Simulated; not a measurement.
# HfO2 (P2_1/c): H_O, q = 0, part 2 of 2

Aim: the structure, spin and electronic states of H_O in HfO2 (P2_1/c) with charge 0. The model is a cell of 96 host atoms with 1 O taken out and 1 H put in.

Plane-wave PAW DFT, r2SCAN; relaxation and single points of a defect supercell.

So far: Starting point; Relaxation, r2SCAN.

## (3) Levels and charges at this geometry

Level of this step: plane-wave PAW DFT, r2SCAN; single point of a neutral defect supercell on the structure relaxed with r2SCAN; PAW set soft_1.

The relaxed structure is kept and the sampling changed to a 2×2×2 shifted mesh. This run also reports how far each state near the gap is spread, and the spin density at the nuclei.

The sampling is now a 2×2×2 shifted mesh.

q0_M1.point/input.yaml reads:

```yaml
crystal:
  checkpoint: "../q0_M1.relax.run"
  host: checkpoint
basis:
  ecutwfc: 500
  xc_grid: 2
hamiltonian:
  xc: r2scan
  pseudopotentials: { kind: paw, paw: { folder: soft_1 } }
kpoints:
  mp_grid: { grid: [2, 2, 2], shift: [0.5, 0.5, 0.5] }
magnetization:
  spin_polarized: true
  initial_magnetization: 1
  spin_locking: { lock_magnetization: hard }
scf:
  occupations: { method: fermi_dirac, width: 0.01 }
  max_iter: 100
output:
  forces: true
  eigenvalues: true
  charged_corrections:
    epsilon: [[5.04, 0.0, 0.14], [0.0, 5.07, 0.0], [0.14, 0.0, 4.75]]
    static_epsilon: [[20.65, 0.0, 1.35], [0.0, 18.84, 0.0], [1.35, 0.0, 15.26]]
    defect_position: [0.534971, 0.583262, 0.422132]
  eigenstates: { localisation: true }
  populations: true
  efg: {}
checkpoint:
  read: "../q0_M1.relax.run"
  write: "../q0_M1.point.run"
  compress: false
  write_wavefunctions: false
  write_every: 100000
```

Run with:

```
> dft run input.yaml --threads 5 --pin off --max-ram 37683MiB --backend cuda --events-out ev --progress --plain --runs-dir out
```

Numbers of over 12 decimals in the logs are rounded to 6 here.

Log:

```text
[...]
crystal.checkpoint: the structure is that of <dir>, a `relax` run, at its step 9: its result, under r2scan at a charge of 0 e; 96 atoms read, 0 with a starting moment; crystal.structure_sha256 for this input is
Hf: output.efg is read without spin–orbit coupling, which moves field gradients at and beside such atoms by some per cent and up to a factor of two; PAW files take it under magnetization.noncollinear and magnetization.spin_orbit
[...]
concurrent solve slots: 4 of 5 are kept, ahead of what memory takes: no pass of the eigensolver takes more rounds on 4
[...]
GPU FFT provider: cuFFT
GPU libraries: cuBLAS 13.8.2, cuFFT 12.4.0, cuSOLVER 12.3.4
Crystal: 96 atoms, lattice volume = 1107.655 Å³
Basis set: ecut = 500 eV, 28081 PW (Γ), exchange–correlation on 150×160×160 points (8 copies of the dense FFT grid, shifted against one another)
Bands: 728, of which v1, the nominal top of the filled ones, is band 606 counted from 1 (605 counted from 0)
Symmetry: 1 space group operations
[...]
k-points: 4 of 8 (time reversal used)
[...]
Stability of the state it starts from, as read at its close in the collinear treatment: not read, because the mixer in use, unlike msr1, does not test its closes by its own steps (another_mixer); its run was given moments
Starting moments: Σ|m| = 1 μB on 96 of 96 sites; this step starts from the density that it was given
[...]
GPU buffer pool allocated for 480000 grid points (all kernels)
[...]
SCF iter   7: F=-539512.673265 eV  HF=-539512.673265 eV  |F-HF|=6.98e-9  |Δ(HF+E_count)|=   1.36e-8  Δρ=9.92e-7 (↑9.92e-7 ↓9.63e-7)  dr2=4.25e-8  dr2_τ=3.60e-10  dr2_m=9.78e-11  M=1.000 μB ∫|m|=1.071 μB  ethr=6.82e-12  ⟨swp⟩=4.0  Hψ=16418  notcnv=0
SCF 1 converged in 7 iterations: F = -539512.673265 eV  dr2 = 4.25e-8
[...]
some or all of what a close reads of its open shells is tried by no SCF: some or all of their fillings by name were not asked, since the model of its bands would take too long in so large a cell. [...]
this state was not tested for a lower state beside it, because the mixer in use, unlike msr1, does not test its closes by its own steps (another_mixer; see scf.mixing.algorithm and scf.lower_state_search)
SCF converged after 7 iterations
Magnetization: 1.0000 μB (606.0000 up, 605.0000 down)
Absolute magnetization: 1.0850 μB (∫|ρ↑−ρ↓|, with the PAW one-centre terms)
[...]
Per-site moments (μB) at R_I (Å): [(0.000395115, 0.835352), (0.00658178, 0.837196), (0.00126599, 0.839848), [... 93 left out ...]
Free energy (F): -539512.673265 eV
[...]
Internal energy: -539512.673265 eV  (E = F + TS)
E sigma→0 (E₀):  -539512.673265 eV
Fermi energy:    16.934687 (↑ 16.947177, ↓ 14.838455) eV
[...]
--- Forces (eV/Å), atoms counted from 1 ---
  atom   1  Hf     0.00197356     0.00260515     0.00134094
  atom   2  Hf     0.00881582     0.00998013     0.00073817
  [... 8 atoms left out ...]
  atom  11  O     -0.00088834    -0.00889713    -0.00614046
  [... 10 atoms left out ...]
  atom  22  O     -0.00183103    -0.00542648     0.00283351
  [... 12 atoms left out ...]
  atom  35  O     -0.01113179     0.00021347     0.00461770
  [... 37 atoms left out ...]
  atom  73  Hf     0.00525727    -0.00783593     0.00453482
  [... 7 atoms left out ...]
  atom  81  O     -0.00104774     0.00694015     0.00052526
  [... 2 atoms left out ...]
  atom  84  H     -0.00496467     0.00474722     0.00131561
  [... 3 atoms left out ...]
  atom  88  Hf    -0.00833671    -0.00512380    -0.00223770
  [... 2 atoms left out ...]
  atom  91  O      0.00080570    -0.00414110     0.00231473
  [... 1 atom left out ...]
  atom  93  O      0.00051400     0.00119798    -0.00358333
  [... 3 atoms left out ...]
  max |Σ_I F_I| component: 1.50e-3 eV/Å
--- PAW observables at the nuclei: V_zz in 10²¹ V/m², potentials from the cell's mean, atoms counted from 1 ---
  [... 2 lines on atoms farther from the defect left out ...]
  atom   2  Hf V_zz =   +24.893975   η = 0.6028   by run symmetry: allowed
            electrostatic potential = -14184.816437 V   contact ρ = 8672073.667063 e/Å³   contact ρ_s (e/Å³): all electrons -0.243387, valence -0.258560
  [... 16 lines on atoms farther from the defect left out ...]
  atom  11  O  V_zz =    +1.370994   η = 0.5265   by run symmetry: allowed
[...]
atom  22  O  V_zz =    -2.181189   η = 0.8873   by run symmetry: allowed
[...]
atom  35  O  V_zz =    -1.262105   η = 0.9592   by run symmetry: allowed
[...]
atom  73  Hf V_zz =   +25.457508   η = 0.2695   by run symmetry: allowed
[...]
atom  81  O  V_zz =    -1.050981   η = 0.9668   by run symmetry: allowed
[...]
atom  84  H  V_zz =    -0.702680   η = 0.7420   by run symmetry: allowed
[...]
atom  88  Hf V_zz =   +23.894865   η = 0.6155   by run symmetry: allowed
[...]
atom  91  O  V_zz =    +1.361616   η = 0.8182   by run symmetry: allowed
[...]
atom  93  O  V_zz =    -1.548913   η = 0.6839   by run symmetry: allowed
[...]
--- Band table (eV; the first three rows and the last of 8) ---
[...]
[... further k-points left out ...]
--- Löwdin populations: 96 sites ---
  site symbol       q [e]    m [muB]
     0     Hf     24.4991     0.0018
     1     Hf     24.5603     0.0285
  [... 8 atoms left out ...]
    10      O      6.6800     0.0035
  [... 10 atoms left out ...]
    21      O      6.6785    -0.0003
  [... 12 atoms left out ...]
    34      O      6.6824     0.0015
  [... 37 atoms left out ...]
    72     Hf     24.7279     0.4587
  [... 7 atoms left out ...]
    80      O      6.6651     0.0071
  [... 2 atoms left out ...]
    83      H      1.2938    -0.0024
  [... 3 atoms left out ...]
    87     Hf     24.5547     0.0189
  [... 2 atoms left out ...]
    90      O      6.7017     0.0080
  [... 1 atom left out ...]
    92      O      6.6828     0.0060
  [... 3 atoms left out ...]
  spilling = 0.002700 (of n_electrons = 1211.000000)
```

The job ended after 45 s (1 × NVIDIA H100 80GB HBM3 with 5 threads of AMD EPYC 7R13 (Zen 3), shared host; peak memory 5.2 GiB).

Under r2SCAN at a 2×2×2 shifted mesh the largest force component on this structure is 0.01 eV/Å.

States next to the filling edge at the first k-point, on the run's own zero (eigenstates.tsv). The participation number counts the atoms that a state is spread over, of 96; bands count from 0.

```csv
spin,band,energy (eV),occupation,participation,largest share on,share
down,599,12.077,1.00,43.3,O57,0.06
down,600,12.098,1.00,41.9,O35,0.06
down,601,12.159,1.00,59.1,O34,0.03
down,602,12.204,1.00,34.0,O59,0.05
down,603,12.348,1.00,19.0,O47,0.08
down,604,12.447,1.00,20.1,O36,0.07
down,605,17.263,0.00,38.9,Hf2,0.08
down,606,17.334,0.00,60.7,Hf61,0.04
down,607,17.425,0.00,52.5,Hf27,0.05
down,608,17.497,0.00,53.5,Hf2,0.06
down,609,17.642,0.00,54.4,Hf2,0.04
up,600,12.092,1.00,43.7,O35,0.05
up,601,12.155,1.00,59.1,O34,0.03
up,602,12.200,1.00,33.3,O95,0.05
up,603,12.342,1.00,18.8,O47,0.08
up,604,12.445,1.00,20.0,O36,0.07
up,605,16.638,1.00,9.2,Hf73,0.27
up,606,17.302,0.00,63.0,Hf2,0.05
up,607,17.363,0.00,60.6,Hf2,0.05
up,608,17.468,0.00,55.3,Hf2,0.06
up,609,17.609,0.00,54.5,Hf73,0.04
up,610,17.643,0.00,47.3,Hf2,0.08
```

Under r2SCAN at the first k-point of a 2×2×2 shifted mesh, the highest filled state is spin up, spread over 9 of 96 atoms, and the lowest empty one, 0.63 eV above it, is spin down, spread over 39 of 96 atoms.

Löwdin populations of the atoms near the centre, and their excess over far atoms of the same element, which can also hold differences between inequivalent host sites (the log counts sites from 0):

```csv
atom,distance from the centre (Å),electrons,excess
H84,0.12,1.294,-
Hf73,2.04,24.728,0.232
Hf2,2.13,24.560,0.065
Hf88,2.20,24.555,0.059
O91,2.47,6.702,0.002
O22,2.51,6.678,-0.021
O81,2.75,6.665,-0.034
O35,2.77,6.682,-0.017
```

The largest moments in the atoms' spheres: Hf73 0.14, Hf50 0.04, O78 0.03, Hf76 0.02, O91 0.01, O56 0.01 μB.

Isotropic hyperfine couplings from the contact spin densities (Fermi contact term with core polarisation, no dipolar part), the largest:

```
atom  isotope  distance from the centre (Å)  contact spin density (e/Å³)  A (MHz)
Hf73    177Hf                          2.04                        -1.93    -51.9
Hf50    177Hf                          3.51                       -0.830    -22.3
Hf75    177Hf                          5.19                        0.740     19.9
 H84       1H                          0.12                      -0.0226    -14.9
Hf87    177Hf                          4.24                        0.470     12.6
Hf76    177Hf                          3.73                       -0.354     -9.5
Hf51    177Hf                          5.78                        0.319      8.6
 O93      17O                          2.77                       0.0897     -8.1
 Hf2    177Hf                          2.13                       -0.243     -6.5
 O53      17O                          2.93                       0.0653     -5.9
```

From the caveats of place-levels on the r2SCAN run of this state at a 2×2×2 shifted mesh, each cut to its opening words:

- charge 0 (1 μB): flagged: stability check not made

## (4) What came out

```json
{
 "charge": "0",
 "total moment": "1.00 μB, locked in the input",
 "energy gained in the first finished relaxation of this state as set up": "2.17 eV, from the randomly displaced start",
 "largest displacement from the ideal sites": "0.14 Å",
 "neighbours of H84": "Hf 2.09, Hf 2.10, Hf 2.17, O 2.46, O 2.51, O 2.67 Å",
 "move of H84 off its site": "0.12 Å",
 "highest filled state at the first k-point": "spin up, spread over 9 of 96 atoms",
 "lowest empty state at the first k-point": "0.63 eV above it, spin down, spread over 39 of 96 atoms",
 "largest contact hyperfine coupling": "-52 MHz (177Hf, Hf73)"
}
```

At charge 0 the cell relaxes by 2.17 eV from its start (a figure that depends in part on that start) in its first finished relaxation; after the last one (r2SCAN) atoms stand up to 0.14 Å from the ideal sites; at the first k-point the highest filled state is spread over 9 of 96 atoms and the lowest empty one lies 0.63 eV above it. place-levels (r2SCAN) holds charge 0 at 1 μB, and puts (+1/0) at 4.45 eV and (0/−1) at 4.56 eV above the valence top, with a gap of 4.60 eV. The energy fell by 2.175 eV from the randomly displaced start; against the sites as typed, O78 ends farthest off, by 0.14 Å, once the mean shift is taken out. Keep in mind: r2SCAN makes the gap too small and tends to spread out bound carriers; spin–orbit coupling, which can matter with heavy atoms, is left out.

[Logs are printed without paths, hosts, clocks, repeated set-up lines and the standing remarks that a program may print on its own settings, such as how far it seeks lower states.]

[Hosts, paths, dates, database ids (printed as entryN), source tags and the programs' standing remarks are cut or masked in the printed files.]

[A defect's name tells the site on which it was built; relaxed atoms can leave that site.]

[For some hosts the program warned that the k-mesh of the response run may be too coarse for force constants and the static dielectric constant; such warnings are not shown here.]
